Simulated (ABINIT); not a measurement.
# A GW chain in ABINIT: KCl (Pm-3m), part 2 of 3

Aim: the G0W0 gap of KCl (Pm-3m) on LDA, step by step.

ABINIT 10.8.3; LDA and many-body steps on it, plane waves. Known limits of the many-body steps: not at the basis limit; coarse k mesh.

So far. Step 2 (Ground state): The gap is indirect, with the least direct gap 0.21 eV higher.

### 3. Bands along the symmetry lines

Level of this step: DFT, LDA, plane waves, norm-conserving pseudopotentials (ABINIT).

Levels along a band path, at the cheap level, show where the edges lie and whether the meshes to come will hold them.

run.abi

```
acell 3*1.0 Angstrom
rprim 
  3.839196000000 0.000000000000 0.000000000000
  0.000000000000 3.839196000000 0.000000000000
  0.000000000000 0.000000000000 3.839196000000
ntypat 2
znucl 19 17
natom 2
typat 1 2
xred 
  0.000000000000 0.000000000000 0.000000000000
  0.500000000000 0.500000000000 0.500000000000
pp_dirpath "pseudos"
pseudos "K.upf, Cl.upf"
ecut 32
iscf -2
irdden 1
kptopt 0
nkpt 50
kpt 
  0.00000000 0.00000000 0.00000000
  0.00000000 0.06250000 0.00000000
  0.00000000 0.12500000 0.00000000
  0.00000000 0.18750000 0.00000000
  0.00000000 0.25000000 0.00000000
  0.00000000 0.31250000 0.00000000
  0.00000000 0.37500000 0.00000000
  0.00000000 0.43750000 0.00000000
  0.00000000 0.50000000 0.00000000
  0.06250000 0.50000000 0.00000000
  0.12500000 0.50000000 0.00000000
  0.18750000 0.50000000 0.00000000
  0.25000000 0.50000000 0.00000000
  0.31250000 0.50000000 0.00000000
  0.37500000 0.50000000 0.00000000
  0.43750000 0.50000000 0.00000000
  0.50000000 0.50000000 0.00000000
  0.43750000 0.43750000 0.00000000
  0.37500000 0.37500000 0.00000000
  0.31250000 0.31250000 0.00000000
  0.25000000 0.25000000 0.00000000
  0.18750000 0.18750000 0.00000000
  0.12500000 0.12500000 0.00000000
  0.06250000 0.06250000 0.00000000
  0.00000000 0.00000000 0.00000000
  0.06250000 0.06250000 0.06250000
  0.12500000 0.12500000 0.12500000
  0.18750000 0.18750000 0.18750000
  0.25000000 0.25000000 0.25000000
  0.31250000 0.31250000 0.31250000
  0.37500000 0.37500000 0.37500000
  0.43750000 0.43750000 0.43750000
  0.50000000 0.50000000 0.50000000
  0.43750000 0.50000000 0.43750000
  0.37500000 0.50000000 0.37500000
  0.31250000 0.50000000 0.31250000
  0.25000000 0.50000000 0.25000000
  0.18750000 0.50000000 0.18750000
  0.12500000 0.50000000 0.12500000
  0.06250000 0.50000000 0.06250000
  0.00000000 0.50000000 0.00000000
  0.50000000 0.50000000 0.50000000
  0.50000000 0.50000000 0.43750000
  0.50000000 0.50000000 0.37500000
  0.50000000 0.50000000 0.31250000
  0.50000000 0.50000000 0.25000000
  0.50000000 0.50000000 0.18750000
  0.50000000 0.50000000 0.12500000
  0.50000000 0.50000000 0.06250000
  0.50000000 0.50000000 0.00000000
istwfk *1
nband 15
nbdbuf 2
tolwfr 1e-08
nstep 40
prtwf 0
prtvol 0
indata_prefix "in"
outdata_prefix "out"
tmpdata_prefix "tmp"
```

Launch:

```console
$ OMP_NUM_THREADS=1 mpirun -n 4 abinit run.abi > log
```

Numbers of over 12 decimals in the logs are rounded to 6 here.

The program printed:

```text
.Version 10.8.3 of ABINIT. v10.8.2 released Aug 2026.

 Symmetries : space group Pm -3 m (#221); Bravais cP (primitive cubic)
[... echo of the input left out ...]
== DATASET  1 ==================================================================
-   mpi_nproc: 4, omp_nthreads: 1 (-1 if OMP is not activated)

--- !DatasetInfo
iteration_state: {dtset: 1, }
dimensions: {natom: 2, nkpt: 50, mband: 15, nsppol: 1, nspinor: 1, nspden: 1, mpw: 3362, }
cutoff_energies: {ecut:  32.0, pawecutdg:  -1.0, }
electrons: {nelect:   1.60000000E+01, charge:   0.00000000E+00, occopt:   1.00000000E+00, tsmear:   1.00000000E-02, }

 Real(R)+Recip(G) space primitive vectors, cartesian coordinates (Bohr,Bohr^-1):
 R(1)=  7.2550290  0.0000000  0.0000000  G(1)=  0.1378354  0.0000000  0.0000000
 R(2)=  0.0000000  7.2550290  0.0000000  G(2)=  0.0000000  0.1378354  0.0000000
 R(3)=  0.0000000  0.0000000  7.2550290  G(3)=  0.0000000  0.0000000  0.1378354
 Unit cell volume ucvol=  3.8187168E+02 bohr^3
 Angles (23,13,12)=  9.00000000E+01  9.00000000E+01  9.00000000E+01 degrees

 getcut: wavevector=  0.0000  0.0000  0.0000  ngfft=  40  40  40
         ecut(hartree)=     32.000   => boxcut(ratio)=   2.16511

--- Pseudopotential description ------------------------------------------------
- K Generated using ONCVPSP code by D. R. Hamann
- 19.00000   9.00000  180309                  znucl, zion, pspdat
12 -1012 2 -1 2170                            pspcod,pspxc,lmax,lloc,mmax
     nproj     2     2     2
  pspatm : epsatm=    8.21740868
         --- l  ekb(1:nproj) -->
             0   10.940065    0.829722
             1    4.437415    0.568178
             2   -3.386874   -1.066382
 pspatm: atomic psp has been read  and splines computed

- Cl Generated using ONCVPSP code by D. R. Hamann
- 17.00000   7.00000  180309                  znucl, zion, pspdat
12 -1012 2 -1 1016                            pspcod,pspxc,lmax,lloc,mmax
     nproj     2     2     2
  pspatm : epsatm=    8.88507506
         --- l  ekb(1:nproj) -->
[...]
pspatm: atomic psp has been read  and splines computed

--------------------------------------------------------------------------------

================================================================================
 prteigrs : about to open file out_EIG
 Non-SCF case, kpt    1 (  0.00000  0.00000  0.00000), residuals and eigenvalues=
  4.85E-09  6.34E-09  4.28E-09  5.18E-09  6.34E-09  1.88E-09  4.35E-09  6.95E-09
  5.13E-09  3.24E-09  7.18E-09  5.37E-09  9.35E-09  1.16E-07  5.96E-08
 -9.9284E-01 -4.3363E-01 -3.8930E-01 -3.8930E-01 -3.8930E-01  1.8248E-02
  1.8248E-02  1.8248E-02  1.8639E-01  2.5542E-01  2.5542E-01  4.0877E-01
[...]
Non-SCF case, kpt    2 (  0.00000  0.06250  0.00000), residuals and eigenvalues=
  8.67E-09  8.73E-09  2.09E-09  9.53E-09  5.72E-09  9.88E-09  1.44E-09  4.10E-09
[...]
2.70E-09  1.66E-09  2.74E-09  4.09E-09  7.22E-09  7.75E-09  3.98E-09  6.90E-09
  6.52E-09  7.48E-09  8.41E-09  7.05E-10  2.71E-09  3.94E-09  2.61E-06
[...]
Non-SCF case, kpt   49 (  0.50000  0.50000  0.06250), residuals and eigenvalues=
[...]
Non-SCF case, kpt   50 (  0.50000  0.50000  0.00000), residuals and eigenvalues=
[...]
-9.9137E-01 -4.2364E-01 -3.9806E-01 -3.9806E-01 -3.8716E-01 -1.9373E-02
 -1.9373E-02  2.6013E-02  2.3942E-01  2.8218E-01  3.4513E-01  3.4513E-01
[...]
--- !ResultsGS
iteration_state: {dtset: 1, }
comment   : Summary of ground state results
lattice_vectors:
- [  7.2550290,   0.0000000,   0.0000000, ]
- [  0.0000000,   7.2550290,   0.0000000, ]
- [  0.0000000,   0.0000000,   7.2550290, ]
lattice_lengths: [   7.25503,    7.25503,    7.25503, ]
lattice_angles: [ 90.000,  90.000,  90.000, ] # degrees, (23, 13, 12)
lattice_volume:   3.8187168E+02
convergence: {deltae:  0.000E+00, res2:  0.000E+00, residm:  9.992E-09, diffor:  0.000E+00, }
etotal    :  -4.64606587E+01
entropy   :   0.00000000E+00
fermie    :   2.60130862E-02
cartesian_stress_tensor: null
pressure_GPa: null
xred      :
- [  0.0000E+00,   0.0000E+00,   0.0000E+00,  K]
- [  5.0000E-01,   5.0000E-01,   5.0000E-01, Cl]
cartesian_forces: null
force_length_stats: {min: null, max: null, mean: null, }

 Integrated electronic density in atomic spheres:
 ------------------------------------------------
 Atom  Sphere_radius  Integrated_density
[...]
================================================================================

 ----iterations are completed or convergence reached----

 Mean square residual over all n,k,spin=   57.762E-10; max=  99.924E-10
 reduced coordinates (array xred) for    2 atoms
       0.000000000000      0.000000000000      0.000000000000
       0.500000000000      0.500000000000      0.500000000000

 cartesian coordinates (angstrom) at end:
    1      0.000000     0.000000     0.000000
    2      1.919598     1.919598     1.919598
 length scales=  1.889726125908  1.889726125908  1.889726125908 bohr
              =  1.000000000000  1.000000000000  1.000000000000 angstroms
 prteigrs : about to open file out_EIG
 Eigenvalues (hartree) for nkpt=  50  k points:
 kpt#   1, nband= 15, wtk=  1.00000, kpt=  0.0000  0.0000  0.0000 (reduced coord)
[...]
kpt#   2, nband= 15, wtk=  1.00000, kpt=  0.0000  0.0625  0.0000 (reduced coord)
[...]
kpt#   3, nband= 15, wtk=  1.00000, kpt=  0.0000  0.1250  0.0000 (reduced coord)
[...]
kpt#  49, nband= 15, wtk=  1.00000, kpt=  0.5000  0.5000  0.0625 (reduced coord)
  -0.99135   -0.42345   -0.39798   -0.39798   -0.38751   -0.01955   -0.01955    0.02361
   0.24198    0.28624    0.34441    0.34441    0.42465    0.42465    0.46385
 kpt#  50, nband= 15, wtk=  1.00000, kpt=  0.5000  0.5000  0.0000 (reduced coord)
  -0.99137   -0.42364   -0.39806   -0.39806   -0.38716   -0.01937   -0.01937    0.02601
   0.23942    0.28218    0.34513    0.34513    0.42653    0.42654    0.46371

== END DATASET(S) ==============================================================
================================================================================

 -outvars: echo values of variables after computation  --------
            nband          15
             nkpt          50
          spgroup         221
 [... the other variables as echoed above ...]

 Calculation completed.
```

The job ended after 14 s (4 MPI ranks of Arm Neoverse V1, shared host; peak memory 0.28 GiB).

Numbers from this step:

* gap: 4.364 eV
* k of the valence top: 0.5, 0.5, 0
* k of the conduction bottom: 0, 0, 0
* least direct gap: 4.575 eV

The gap is 4.364 eV, as in the run before at this level.

The electronic bands at the labelled points (eV, zero at the top of the highest filled band; v1 is the highest filled band, c1 the lowest empty one):

| point | v4 | v3 | v2 | v1 | c1 | c2 | c3 | c4 |
| --- | --- | --- | --- | --- | --- | --- | --- | --- |
| Γ | -11.30 | -0.21 | -0.21 | -0.21 | 4.36 | 6.24 | 6.24 | 10.42 |
| halfway | -11.24 | -1.15 | -0.22 | -0.22 | 5.61 | 6.74 | 7.31 | 10.24 |
| X | -11.16 | -1.85 | -0.22 | -0.22 | 7.30 | 7.61 | 7.90 | 9.78 |
| halfway | -11.26 | -1.55 | -0.78 | -0.11 | 6.69 | 7.29 | 8.78 | 9.37 |
| M | -11.24 | -1.23 | -1.23 | 0.00 | 5.81 | 6.97 | 8.68 | 8.68 |
| halfway | -11.21 | -1.11 | -0.80 | -0.17 | 6.29 | 7.07 | 8.09 | 9.43 |
| Γ | -11.30 | -0.21 | -0.21 | -0.21 | 4.36 | 6.24 | 6.24 | 10.42 |
| halfway | -11.24 | -0.94 | -0.82 | -0.82 | 7.17 | 7.99 | 7.99 | 8.72 |
| R | -11.48 | -1.37 | -1.37 | -1.37 | 8.41 | 8.41 | 8.41 | 9.64 |
| halfway | -11.38 | -1.42 | -0.84 | -0.69 | 7.28 | 7.84 | 8.08 | 9.31 |
| X | -11.16 | -1.85 | -0.22 | -0.22 | 7.30 | 7.61 | 7.90 | 9.78 |
| jump to R | -11.48 | -1.37 | -1.37 | -1.37 | 8.41 | 8.41 | 8.41 | 9.64 |
| halfway | -11.36 | -1.30 | -1.30 | -0.76 | 6.84 | 8.35 | 8.48 | 8.48 |
| M | -11.24 | -1.23 | -1.23 | 0.00 | 5.81 | 6.97 | 8.68 | 8.68 |

The electronic bands as a text plot (rows in eV, shown from -8.0 to 9.3 only):

```
    9.0 |           ++++++++            ++ ++     +++      ++  ++
    8.2 |     ++++++        ++          +++++++++++++    ++++++
    7.5 |   +++++++++         +       +++++++    +++++++++ ++ ++
    6.8 | ++++++   +++++++++++++     +                       +  +
    6.1 |++  +       ++++++ ++  +++++ ++                      +++
    5.4 |  ++                 ++     +
    4.6 |++                     +++++
    3.9 |
    3.2 |
    2.5 |
    1.7 |
    1.0 |
    0.3 |            *****
   -0.4 |************     **************            ******   ****
   -1.1 |  ***       **********       ***************     *******
   -1.9 |     *******                                *****
   -2.6 |
   -3.3 |
   -4.0 |
   -4.8 |
   -5.5 |
   -6.2 |
   -6.9 |
   -7.6 |
         Γ      X      M          Γ            R        X|R     M
```

### 4. Empty states on the mesh, 4×4×4 mesh, 82 bands

The sums over transitions need many empty states on a uniform mesh; this step solves for them.

run.abi

```
acell 3*1.0 Angstrom
rprim 
  3.839196000000 0.000000000000 0.000000000000
  0.000000000000 3.839196000000 0.000000000000
  0.000000000000 0.000000000000 3.839196000000
ntypat 2
znucl 19 17
natom 2
typat 1 2
xred 
  0.000000000000 0.000000000000 0.000000000000
  0.500000000000 0.500000000000 0.500000000000
pp_dirpath "pseudos"
pseudos "K.upf, Cl.upf"
ecut 32
ngkpt 4 4 4
nshiftk 1
shiftk 0 0 0
kptopt 1
chksymbreak 0
iscf -2
irdden 1
istwfk *1
nband 82
nbdbuf 6
tolwfr 1e-09
nstep 60
prtvol 0
indata_prefix "in"
outdata_prefix "out"
tmpdata_prefix "tmp"
```

The program printed:

```text
.Version 10.8.3 of ABINIT. v10.8.2 released Aug 2026.

 Symmetries : space group Pm -3 m (#221); Bravais cP (primitive cubic)
[... echo of the input left out ...]
== DATASET  1 ==================================================================
-   mpi_nproc: 4, omp_nthreads: 1 (-1 if OMP is not activated)

--- !DatasetInfo
iteration_state: {dtset: 1, }
dimensions: {natom: 2, nkpt: 10, mband: 82, nsppol: 1, nspinor: 1, nspden: 1, mpw: 3362, }
cutoff_energies: {ecut:  32.0, pawecutdg:  -1.0, }
electrons: {nelect:   1.60000000E+01, charge:   0.00000000E+00, occopt:   1.00000000E+00, tsmear:   1.00000000E-02, }

 Real(R)+Recip(G) space primitive vectors, cartesian coordinates (Bohr,Bohr^-1):
 R(1)=  7.2550290  0.0000000  0.0000000  G(1)=  0.1378354  0.0000000  0.0000000
 R(2)=  0.0000000  7.2550290  0.0000000  G(2)=  0.0000000  0.1378354  0.0000000
 R(3)=  0.0000000  0.0000000  7.2550290  G(3)=  0.0000000  0.0000000  0.1378354
 Unit cell volume ucvol=  3.8187168E+02 bohr^3
 Angles (23,13,12)=  9.00000000E+01  9.00000000E+01  9.00000000E+01 degrees

 getcut: wavevector=  0.0000  0.0000  0.0000  ngfft=  40  40  40
         ecut(hartree)=     32.000   => boxcut(ratio)=   2.16511

--- Pseudopotential description ------------------------------------------------
- K Generated using ONCVPSP code by D. R. Hamann
- 19.00000   9.00000  180309                  znucl, zion, pspdat
12 -1012 2 -1 2170                            pspcod,pspxc,lmax,lloc,mmax
     nproj     2     2     2
  pspatm : epsatm=    8.21740868
         --- l  ekb(1:nproj) -->
             0   10.940065    0.829722
             1    4.437415    0.568178
             2   -3.386874   -1.066382
 pspatm: atomic psp has been read  and splines computed

- Cl Generated using ONCVPSP code by D. R. Hamann
- 17.00000   7.00000  180309                  znucl, zion, pspdat
12 -1012 2 -1 1016                            pspcod,pspxc,lmax,lloc,mmax
     nproj     2     2     2
  pspatm : epsatm=    8.88507506
         --- l  ekb(1:nproj) -->
[...]
pspatm: atomic psp has been read  and splines computed

--------------------------------------------------------------------------------

================================================================================
 prteigrs : about to open file out_EIG
 Non-SCF case, kpt    1 (  0.00000  0.00000  0.00000), residuals and eigenvalues=
  1.22E-10  1.90E-10  2.14E-10  6.76E-10  9.01E-10  1.88E-10  2.60E-10  4.40E-10
  2.71E-10  3.27E-10  5.32E-10  1.69E-10  5.12E-10  8.40E-10  3.76E-10  5.90E-10
  1.94E-10  2.18E-10  9.50E-10  3.97E-10  5.81E-10  9.65E-10  4.56E-11  4.18E-10
[...]
1.40E-05  9.39E-10
 -9.9284E-01 -4.3363E-01 -3.8930E-01 -3.8930E-01 -3.8930E-01  1.8248E-02
  1.8248E-02  1.8248E-02  1.8639E-01  2.5542E-01  2.5542E-01  4.0877E-01
  4.0877E-01  4.0877E-01  5.1413E-01  5.1413E-01  5.9657E-01  5.9657E-01
[...]
2.0172E+00  2.0494E+00  2.0494E+00  2.0494E+00  2.0783E+00  2.0783E+00
  2.0783E+00  2.1388E+00  2.1388E+00  2.1388E+00  2.1454E+00  2.1454E+00
  2.1454E+00  2.1880E+00  2.1881E+00  2.2024E+00
 prteigrs : prtvol=0 or 1, do not print more k-points.

--- !ResultsGS
iteration_state: {dtset: 1, }
comment   : Summary of ground state results
lattice_vectors:
- [  7.2550290,   0.0000000,   0.0000000, ]
- [  0.0000000,   7.2550290,   0.0000000, ]
- [  0.0000000,   0.0000000,   7.2550290, ]
lattice_lengths: [   7.25503,    7.25503,    7.25503, ]
lattice_angles: [ 90.000,  90.000,  90.000, ] # degrees, (23, 13, 12)
lattice_volume:   3.8187168E+02
convergence: {deltae:  0.000E+00, res2:  0.000E+00, residm:  9.984E-10, diffor:  0.000E+00, }
etotal    :  -4.64606587E+01
entropy   :   0.00000000E+00
fermie    :   2.60130862E-02
cartesian_stress_tensor: null
pressure_GPa: null
xred      :
- [  0.0000E+00,   0.0000E+00,   0.0000E+00,  K]
- [  5.0000E-01,   5.0000E-01,   5.0000E-01, Cl]
cartesian_forces: null
force_length_stats: {min: null, max: null, mean: null, }

 Integrated electronic density in atomic spheres:
 ------------------------------------------------
 Atom  Sphere_radius  Integrated_density
[...]
================================================================================

 ----iterations are completed or convergence reached----

 Mean square residual over all n,k,spin=   44.511E-11; max=  99.836E-11
 reduced coordinates (array xred) for    2 atoms
       0.000000000000      0.000000000000      0.000000000000
       0.500000000000      0.500000000000      0.500000000000

 cartesian coordinates (angstrom) at end:
    1      0.000000     0.000000     0.000000
    2      1.919598     1.919598     1.919598
 length scales=  1.889726125908  1.889726125908  1.889726125908 bohr
              =  1.000000000000  1.000000000000  1.000000000000 angstroms
 prteigrs : about to open file out_EIG
 Eigenvalues (hartree) for nkpt=  10  k points:
 kpt#   1, nband= 82, wtk=  0.01563, kpt=  0.0000  0.0000  0.0000 (reduced coord)
[...]
1.86330    1.89063    2.01720    2.04940    2.04940    2.04940    2.07834    2.07834
   2.07834    2.13878    2.13878    2.13878    2.14541    2.14541    2.14541    2.18797
   2.18809    2.20236
 prteigrs : prtvol=0 or 1, do not print more k-points.

== END DATASET(S) ==============================================================
================================================================================

 -outvars: echo values of variables after computation  --------
            nband          82
             nkpt          10
          spgroup         221
 [... the other variables as echoed above ...]

 Calculation completed.
```

It took 21 s on 4 MPI ranks; peak memory 0.3 GiB; 83 s of CPU time.

This step gave:

```
gap                                                           : 4.364 eV
k of the valence top                                          : 0.5, 0.5, 0
k of the conduction bottom                                    : 0, 0, 0
least direct gap                                              : 4.575 eV
k points computed                                             : 10
lowest point of the top converged band, above the valence top : 57.4914 eV
```

On this mesh the gap is 4.364 eV.

### 5. Screening, 4×4×4 mesh, 76 bands, screening to 130.6 eV

The RPA dielectric matrix is built and inverted for each q.

This step: RPA screening on LDA, plane waves, norm-conserving pseudopotentials.

run.abi, as its differences from that of step 4:

```diff
@@ -20,10 +20,11 @@
 chksymbreak 0
-iscf -2
-irdden 1
 istwfk *1
-nband 82
-nbdbuf 6
-tolwfr 1e-09
-nstep 60
-prtvol 0
+occopt 1
+irdwfk 1
+optdriver 3
+nband 76
+ecuteps 4.8
+inclvkb 2
+awtr 1
+symchi 1
 indata_prefix "in"
```

The program printed:

```text
.Version 10.8.3 of ABINIT. v10.8.2 released Aug 2026.

 Symmetries : space group Pm -3 m (#221); Bravais cP (primitive cubic)
[... echo of the input left out ...]
== DATASET  1 ==================================================================
-   mpi_nproc: 4, omp_nthreads: 1 (-1 if OMP is not activated)

--- !DatasetInfo
iteration_state: {dtset: 1, }
dimensions: {natom: 2, nkpt: 10, mband: 76, nsppol: 1, nspinor: 1, nspden: 1, mpw: 3362, }
cutoff_energies: {ecut:  32.0, pawecutdg:  -1.0, }
electrons: {nelect:   1.60000000E+01, charge:   0.00000000E+00, occopt:   1.00000000E+00, tsmear:   1.00000000E-02, }

 SCREENING: Calculation of the susceptibility and dielectric matrices

 Based on a program developped by R.W. Godby, V. Olevano, G. Onida, and L. Reining.
 Incorporated in ABINIT by V. Olevano, G.-M. Rignanese, and M. Torrent.
.Using double precision arithmetic ; gwpc =  8

[... cell and pseudopotentials left out ...]
--------------------------------------------------------------------------------

 ==== K-mesh for the wavefunctions ====
 Number of points in the irreducible wedge :    10
[... list of points left out ...]
 Together with 48 symmetry operations and time-reversal symmetry
 yields    64 points in the full Brillouin Zone.

 ==== Q-mesh for the screening function ====
 Number of points in the irreducible wedge :    10
[... list of points left out ...]
 Together with 48 symmetry operations and time-reversal symmetry
 yields    64 points in the full Brillouin Zone.

 setmesh: FFT mesh size selected  =    25x   25x   25
          total number of points  =        15625

 vcoul_init : cutoff-mode = AUXILIARY_FUNCTION
 q-points for optical limit:   1
     1)      0.000010    0.000020    0.000030

- screening: taking advantage of time-reversal symmetry
- Maximum band index for partially occupied states nbvw = 8
- Remaining bands to be divided among processors   nbcw = 68
- Number of bands treated by each node ~17

 Number of electrons calculated from density =   16.0000; Expected =   16.0000
 average of density, n =  0.041899
 r_s =    1.7861
 omega_plasma =   19.7450 [eV]

 calculating chi0 at frequencies [eV] :
  1    0.000000E+00    0.000000E+00
  2    0.000000E+00    1.974499E+01

--------------------------------------------------------------------------------
  q-point number  1        q = ( 0.000000, 0.000000, 0.000000) [r.l.u.]
--------------------------------------------------------------------------------
[... chi0 elements left out ...]
 For q-point:  0.000010 0.000020 0.000030
  dielectric constant =   2.5332
  dielectric constant without local fields =   2.9833

  Average fulfillment of the sum rule on Im[epsilon] for q-point    1 :     64.90  [%]
[... wings left out ...]
  q-point number  2        q = ( 0.250000, 0.000000, 0.000000) [r.l.u.]
--------------------------------------------------------------------------------
[... chi0 elements left out ...]
  Average fulfillment of the sum rule on Im[epsilon] for q-point    2 :     75.11  [%]

 [... 8 further q-points ...]
```

It took 13 s on 4 MPI ranks; peak memory 0.62 GiB.

Numbers from this step:

```yaml
eps_infinity_with_local_fields_on_this_mesh_along_the_program_s_q_direction: 2.533
the_same_without_local_fields: 2.983
plasma_frequency: 19.75 eV
plane_waves_in_the_screening_matrix: 179
```

Local fields lower ε∞ by 15 %. On a Γ-centred mesh this coarse the value itself is usually too large, while a short band sum pulls it down.

[end of part 2 of 3]

[Paths, hosts, dates, memory and timing lines, banners, echoed tables and standing remarks are left out of the program output.]

[Logs are printed without paths, hosts, clocks, repeated set-up lines and the standing remarks that a program may print on its own settings, such as how far it seeks lower states.]

[Runs of the session that timed out or met a known fault of the program may be left out.]

[Hosts, paths, dates, database ids (printed as entryN), source tags and the programs' standing remarks are cut or masked in the printed files.]

[G0W0 gaps are taken among the corrected bands and points alone; a level outside them can change the order at an edge.]

[Where the unnamed code stands beside ABINIT at settings called matched, ABINIT's density can come from a denser mesh and the files from another edition; pairs whose starting gaps differed by over 0.03 eV were left out, so agreement reads better than it is.]
